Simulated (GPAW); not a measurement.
**BaTiO3: what the settings do to the optical spectrum**

Settings are changed, step by step, from a base run on BaTiO3. The cell comes from an older database entry, whose edges can differ from later determinations, mostly by under a per cent.

Method: DFT, PBE, plane-wave PAW (GPAW data sets), scalar-relativistic, RPA, optical limit, in GPAW 26.7.0.

The database entry behind the starting cell differs from later determinations by our own check (c/a about 0.6 % short), so it need not match the best structure at ambient conditions.

## (1) The starting structure

Symmetry: P4mm, No. 99, tetragonal system. Conventional cell: a = 4.000 Å, b = 4.000 Å, c = 4.018 Å, α = 90.00°, β = 90.00°, γ = 90.00°. Nearest to Ba lie 12 O at 2.79 to 2.88 Å. Ti has 6 O at 1.89 to 2.13 Å nearest. Nearest to O lie 2 Ti at 2.00 Å and 4 Ba at 2.79 to 2.88 Å. Nearest to O lie 2 Ti at 1.89 to 2.13 Å and 4 Ba at 2.83 Å. Farther neighbours and most contacts between anions are not listed.

Structure file:

```
Ba Ti O
1.0
     3.99980    0.00000    0.00000
     0.00000    3.99980    0.00000
     0.00000    0.00000    4.01800
Ba Ti O
1 1 3
Cartesian
  0.0000 0.0000 0.0000
  1.9999 1.9999 1.9688
  0.0000 1.9999 2.0773
  1.9999 0.0000 2.0773
  1.9999 1.9999 0.0763
```

## (2) Ground state

The self-consistent density comes first; it also tells whether there is a gap, which decides the occupations and the need for a Drude term.

This step: DFT, PBE, plane-wave PAW (GPAW data sets), scalar-relativistic, ground state (GPAW 26.7.0).

Input file gs.py:

```python
from ase import Atoms
from ase.dft.bandgap import bandgap
from gpaw import GPAW, PW, FermiDirac

atoms = Atoms(['Ba', 'Ti', 'O', 'O', 'O'],
              cell=[[3.999800000000, 0.000000000000, 0.000000000000],
                    [0.000000000000, 3.999800000000, 0.000000000000],
                    [0.000000000000, 0.000000000000, 4.018000000000]],
              scaled_positions=[[0.000000000000, 0.000000000000, 0.000000000000],
                                [0.500000000000, 0.500000000000, 0.490000000000],
                                [0.000000000000, 0.500000000000, 0.517000000000],
                                [0.500000000000, 0.000000000000, 0.517000000000],
                                [0.500000000000, 0.500000000000, 0.019000000000]],
              pbc=[True, True, True])
atoms.calc = GPAW(mode=PW(500), xc='PBE', kpts={'size': (6, 6, 6), 'gamma': True},
                  occupations=FermiDirac(0.05), maxiter=150, txt='gs.txt')
print('energy (eV)', atoms.get_potential_energy())
print('Fermi level (eV)', atoms.calc.get_fermi_level())
print('valence electrons', atoms.calc.get_number_of_electrons())
print('gap (eV)', bandgap(atoms.calc, output=None)[0])
print('direct gap (eV)', bandgap(atoms.calc, direct=True, output=None)[0])
atoms.calc.write('gs.gpw')
```

On the command line:

```sh
$ OMP_NUM_THREADS=1 python gs.py
```

Numbers of over 12 decimals in the logs are rounded to 6 here.

Log:

```text
__  _  _
 | _ |_)|_||  |
 |__||  | ||/\| - 26.7.0

Versions:
  Python: 3.12.14
  ASE:    3.29.0
  Numpy:  2.5.5
  Scipy:  1.18.1
  Libxc:  7.0.0

Input parameters:
  mode=PW(ecut=500.0),
  kpts=MonkhorstPack(size=(6, 6, 6), gamma=True),
  maxiter=150,
  occupations=Occupations(name='fermi-dirac', width=0.05, fixmagmom=False),
  xc=XC(name='PBE')

Diagonalizing LCAO Hamiltonian
Converting LCAO to pw mode
   .---------.
[...]
|         26 |        12.765 |     0.000 |
|         27 |        15.002 |     0.000 |

Gap: 1.811 eV
Transition (v -> c):
  (s=0, k=39, n=19, [0.50, 0.50, 0.50]) -> (s=0, k=0, n=20, [0.00, 0.00, 0.00])
Direct/indirect transitions are different
Direct gap: 2.090 eV
Transition at: (s=0, k=0, n=19, [0.00, 0.00, 0.00])

--- standard output ---
energy (eV) -38.198410
Fermi level (eV) 8.615977
valence electrons 40.0
gap (eV) 1.811109
direct gap (eV) 2.089939
[key lines of the parts left out:]
Converged in 11 steps
Free energy:     -38.198410
dipole moment: (-35.454764, -35.454764, -33.922629)  # |e|*Ang
```

It took 33 s on 1 thread of Arm Neoverse V2, shared host; peak memory 0.19 GiB.

This step gave:

| Property | Result |
| --- | --- |
| energy | -38.20 eV |
| Fermi energy | 8.616 eV |
| gap on the k-mesh | 1.811 eV |
| direct gap on the mesh | 2.090 eV |
| electrons | 40 |

There is a gap, 1.81 eV on this mesh (points off the mesh can give less), so no carriers' term is needed.

## (3) Bands for the response

At the fixed density, many empty bands are solved on the mesh of the response, since the spectrum sums over them.

This step: DFT, PBE, plane-wave PAW (GPAW data sets), scalar-relativistic, bands at fixed density (GPAW 26.7.0).

Input file nscf.py:

```python
from ase.dft.bandgap import bandgap
from gpaw import GPAW, FermiDirac

calc = GPAW('gs.gpw').fixed_density(kpts={'size': (8, 8, 8), 'gamma': True}, nbands=49, convergence={'bands': 43},
                                    occupations=FermiDirac(0.001), txt='nscf.txt')
print('gap (eV)', bandgap(calc, output=None)[0])
print('direct gap (eV)', bandgap(calc, direct=True, output=None)[0])
print('top band over the Fermi level (eV)', min(calc.get_eigenvalues(kpt=k)[42] for k in range(len(calc.get_ibz_k_points()))) - calc.get_fermi_level())
calc.write('full.gpw', mode='all')
```

On the command line:

```sh
$ OMP_NUM_THREADS=1 python nscf.py
```

Log:

```text
Diagonalizing LCAO Hamiltonian
Converting LCAO to pw mode
convergence criteria:
- Maximum integral of absolute [eigenst]ate change: 4e-08 eV^2 / valence electron
maximum number of iterations: 150

SCF iterations
|iter     |      energy | eigst |  dens |
|iter:   1||             | +3.02 |       |
|iter:   2||             | +1.84 |       |
|iter:   3||             | +0.84 |       |
[...]
|iter:   9||             | -6.22 |       |
|iter:  10||             | -7.27 |       |
|iter:  11||             | -7.87c|       |
SCF steps: 11
  __  _  _
 | _ |_)|_||  |
 |__||  | ||/\| - 26.7.0

Versions:
  Python: 3.12.14
  ASE:    3.29.0
  Numpy:  2.5.5
  Scipy:  1.18.1
  Libxc:  7.0.0

Input parameters:
  mode=PW(ecut=500.0),
  convergence={'bands': 43},
  gpts=array([21, 21, 21]),
  kpts=MonkhorstPack(size=(8, 8, 8), gamma=True),
  maxiter=150,
  nbands=49,
  occupations=Occupations(name='fermi-dirac', width=0.001, fixmagmom=False),
  parallel={},
  xc=XC(name='PBE')

--- standard output ---
gap (eV) 1.811109
direct gap (eV) 2.089939
top band over the Fermi level (eV) 20.079386
```

Run time: 93 s. Hardware: 1 thread; peak memory 0.29 GiB.

## (4) Dielectric function, RPA

Local fields let the induced charge screen the field inside the cell, which as a rule lowers ε, most along directions where the density is uneven.

This step: DFT, PBE, plane-wave PAW (GPAW data sets), scalar-relativistic, RPA, optical limit (GPAW 26.7.0).

Input file df.py:

```python
from gpaw.response.df import DielectricFunction

df = DielectricFunction('full.gpw', frequencies={'type': 'nonlinear', 'domega0': 0.03, 'omega2': 8},
                        ecut=60,
                        eta=0.15,
                        nbands=43,
                        txt='df.txt')
for direction in ['x', 'z']:
    df.get_dielectric_function(xc='RPA', direction=direction, filename=f'df_{direction}.csv')
```

On the command line:

```sh
$ OMP_NUM_THREADS=1 python df.py
```

Log:

```text
Using integrator: PointIntegrator
NonLinearFrequencyDescriptor(from 0.000 to 80.325 eV, 520 points)
Nonperiodic BCs:  [False False False]
Using integrator: PointIntegrator
NonLinearFrequencyDescriptor(from 0.000 to 80.325 eV, 520 points)
Nonperiodic BCs:  [False False False]

Calculating chi0 body with:
    Ground state adapter containing:
    Number of spins: 1
    Number of kpoints: 512
    Number of irreducible kpoints: 75
    Number of completely occupied states: 20
    Number of partially occupied states: 20

    Linear response parametrization:
    q_c: [0.0, 0.0, 0.0]
[...]
Calculating chi0 optical extensions with:
    Ground state adapter containing:
    Number of spins: 1
    Number of kpoints: 512
    Number of irreducible kpoints: 75
    Number of completely occupied states: 20
    Number of partially occupied states: 20

    Linear response parametrization:
    Number of frequency points: 520
    Planewave cutoff: 60.0
    Number of bands: 43
    Number of planewaves: 81
    Broadening (eta): 0.15
Integrating chi0 head and wings.

Symmetries of q_c:
    Direct symmetries (Uq -> q): 8
    Indirect symmetries (TUq -> q): 8
In total 16 allowed symmetries.

75 groups of equivalent kpoints. 85.3515625% reduction.

Integral kind: spectral function wings
```

Run time: 19 s. Hardware: 1 thread; peak memory 0.44 GiB.

Numbers from this step:

```
electronic dielectric constant ε∞, mean over x, y and z (by symmetry where fewer were run) : 5.779
main peak of Im epsilon, first axis                                                        : 4.095 eV
centre of weight of the strongest loss peak in the window                                  : 13.08 eV
```

Values under the direct gap are tails of Lorentzian lines. Im ε against photon energy; read off at these points:

```csv
photon energy (eV),E ∥ x,E ∥ z
0.00,0,0
0.50,0.0332,0.0242
1.00,0.0761,0.0536
1.50,0.153,0.0982
2.00,0.462,0.196
2.50,1.50,0.651
3.00,3.24,1.85
3.50,5.05,3.96
4.00,6.92,6.01
4.07,7.21,6.19
4.11,7.22,6.18
4.50,5.68,5.68
5.00,3.83,4.10
5.50,2.82,3.27
6.00,3.12,3.02
6.50,3.00,3.31
7.00,4.26,4.57
7.21,4.66,5.11
7.50,4.06,4.60
8.00,3.58,3.71
8.50,4.42,4.71
9.00,4.49,4.86
9.50,3.66,3.84
10.00,3.69,3.69
10.50,3.86,3.70
11.00,2.63,2.61
11.50,2.38,2.34
12.00,1.81,1.88
12.50,1.32,1.33
13.00,0.912,0.920
13.50,0.752,0.775
14.00,0.850,0.847
14.50,0.912,0.969
15.00,1.18,1.28
15.50,1.16,1.16
16.00,1.23,1.17
16.50,1.33,1.30
17.00,1.49,1.41
17.50,1.46,1.43
18.00,1.56,1.52
18.50,1.58,1.59
19.00,1.44,1.44
19.50,1.53,1.56
20.00,1.74,1.78
```

## (5) ALDA kernel

The adiabatic LDA kernel adds short-range exchange and correlation to the response; in crystals it binds no excitons.

This step: DFT, PBE, plane-wave PAW (GPAW data sets), scalar-relativistic, linear-response TDDFT with the ALDA kernel, optical limit (GPAW 26.7.0).

df.py, as its differences from that of step 4:

```diff
@@ -8,2 +8,2 @@
 for direction in ['x', 'z']:
-    df.get_dielectric_function(xc='RPA', direction=direction, filename=f'df_{direction}.csv')
+    df.get_dielectric_function(xc='ALDA', direction=direction, filename=f'df_{direction}.csv')
```

On the command line:

```sh
$ OMP_NUM_THREADS=1 python df.py
```

Log:

```text
Using integrator: PointIntegrator
NonLinearFrequencyDescriptor(from 0.000 to 80.325 eV, 520 points)
Nonperiodic BCs:  [False False False]
Using integrator: PointIntegrator
NonLinearFrequencyDescriptor(from 0.000 to 80.325 eV, 520 points)
Nonperiodic BCs:  [False False False]

Calculating chi0 body with:
    Ground state adapter containing:
    Number of spins: 1
    Number of kpoints: 512
    Number of irreducible kpoints: 75
    Number of completely occupied states: 20
    Number of partially occupied states: 20

    Linear response parametrization:
    q_c: [0.0, 0.0, 0.0]
[...]
Calculating chi0 optical extensions with:
    Ground state adapter containing:
    Number of spins: 1
    Number of kpoints: 512
    Number of irreducible kpoints: 75
    Number of completely occupied states: 20
    Number of partially occupied states: 20

    Linear response parametrization:
    Number of frequency points: 520
    Planewave cutoff: 60.0
    Number of bands: 43
    Number of planewaves: 81
    Broadening (eta): 0.15
Integrating chi0 head and wings.

Symmetries of q_c:
    Direct symmetries (Uq -> q): 8
    Indirect symmetries (TUq -> q): 8
In total 16 allowed symmetries.

75 groups of equivalent kpoints. 85.3515625% reduction.

Integral kind: spectral function wings
```

The job ended after 26 s (1 thread; peak memory 0.97 GiB).

Read-outs, printed or worked out from the files:

```
electronic dielectric constant ε∞, mean over x, y and z (by symmetry where fewer were run) : 5.873
main peak of Im epsilon, first axis                                                        : 4.088 eV
centre of weight of the strongest loss peak in the window                                  : 12.95 eV
```

The runs together, line E ∥ x. The Im ε, E ∥ x by photon energy; read off at these points:

```csv
photon energy (eV),base run,ALDA kernel
0.00,0,0
0.50,0.0332,0.0339
1.00,0.0761,0.0777
1.50,0.153,0.156
2.00,0.462,0.471
2.50,1.50,1.54
3.00,3.24,3.32
3.50,5.05,5.19
4.00,6.92,7.13
4.07,7.21,7.41
4.11,7.22,7.41
4.50,5.68,5.72
5.00,3.83,3.85
5.50,2.82,2.82
6.00,3.12,3.14
6.50,3.00,3.05
7.00,4.26,4.33
7.21,4.66,4.73
7.50,4.06,4.13
8.00,3.58,3.67
8.50,4.42,4.55
9.00,4.49,4.54
9.50,3.66,3.70
10.00,3.69,3.73
10.50,3.86,3.83
11.00,2.63,2.59
11.50,2.38,2.30
12.00,1.81,1.73
12.50,1.32,1.28
13.00,0.912,0.906
13.50,0.752,0.767
14.00,0.850,0.883
14.50,0.912,0.946
15.00,1.18,1.22
15.50,1.16,1.26
16.00,1.23,1.39
16.50,1.33,1.53
17.00,1.49,1.69
17.50,1.46,1.59
18.00,1.56,1.72
18.50,1.58,1.74
19.00,1.44,1.64
19.50,1.53,1.94
20.00,1.74,2.42
```

ε∞ goes from 5.78 to 5.87, the main peak stays at 4.09 eV and the centre of weight of the strongest loss peak goes from 13.1 to 13.0 eV, at about the same cost with the bands' step included (this step alone took 26 s, against 19 s).

The most distinct maxima of the Im ε, E ∥ x (base run) lie at 4.11, 7.21 and 9.02 eV, the highest at 4.11 eV. 

## (6) Results

| Property | Result |
| --- | --- |
| electronic dielectric constant ε∞, mean over x, y and z (by symmetry where fewer were run) (RPA) | 5.78 |
| main peak of Im epsilon, first axis | 4.09 eV |
| centre of weight of the strongest loss peak in the window, first axis | 13.1 eV |

**Reading.** ε∞ moves in “ALDA kernel” (+2 %). On the mesh the gap is 1.81 eV and the least direct gap 2.09 eV, so on this mesh the band edges lie at different points. In the base spectrum excitons and phonon-assisted transitions are missing; PBE gaps are as a rule too small, which pulls the onset down and ε∞ up. Spin-orbit coupling is left out although heavy atoms are present. The sum runs over mesh points, so small or evenly spaced maxima can still be ripples of the mesh. The curves end at 20 eV, about where the summed bands run out. In this version of GPAW the matrix elements of the optical limit are incomplete, which can lower ε − 1 by up to a tenth where first-row anions or d states rule, and shift it by more in d metals. Besides steps told in other documents, this task had 1 run with a known fault of program or setting; those not told in a step above aren't shown.

[Machine, clock and banner lines and Python warnings are left out of the logs.]

[Logs are printed without paths, hosts, clocks, repeated set-up lines and the standing remarks that a program may print on its own settings, such as how far it seeks lower states.]

[Hosts, paths, dates, database ids (printed as entryN), source tags and the programs' standing remarks are cut or masked in the printed files.]
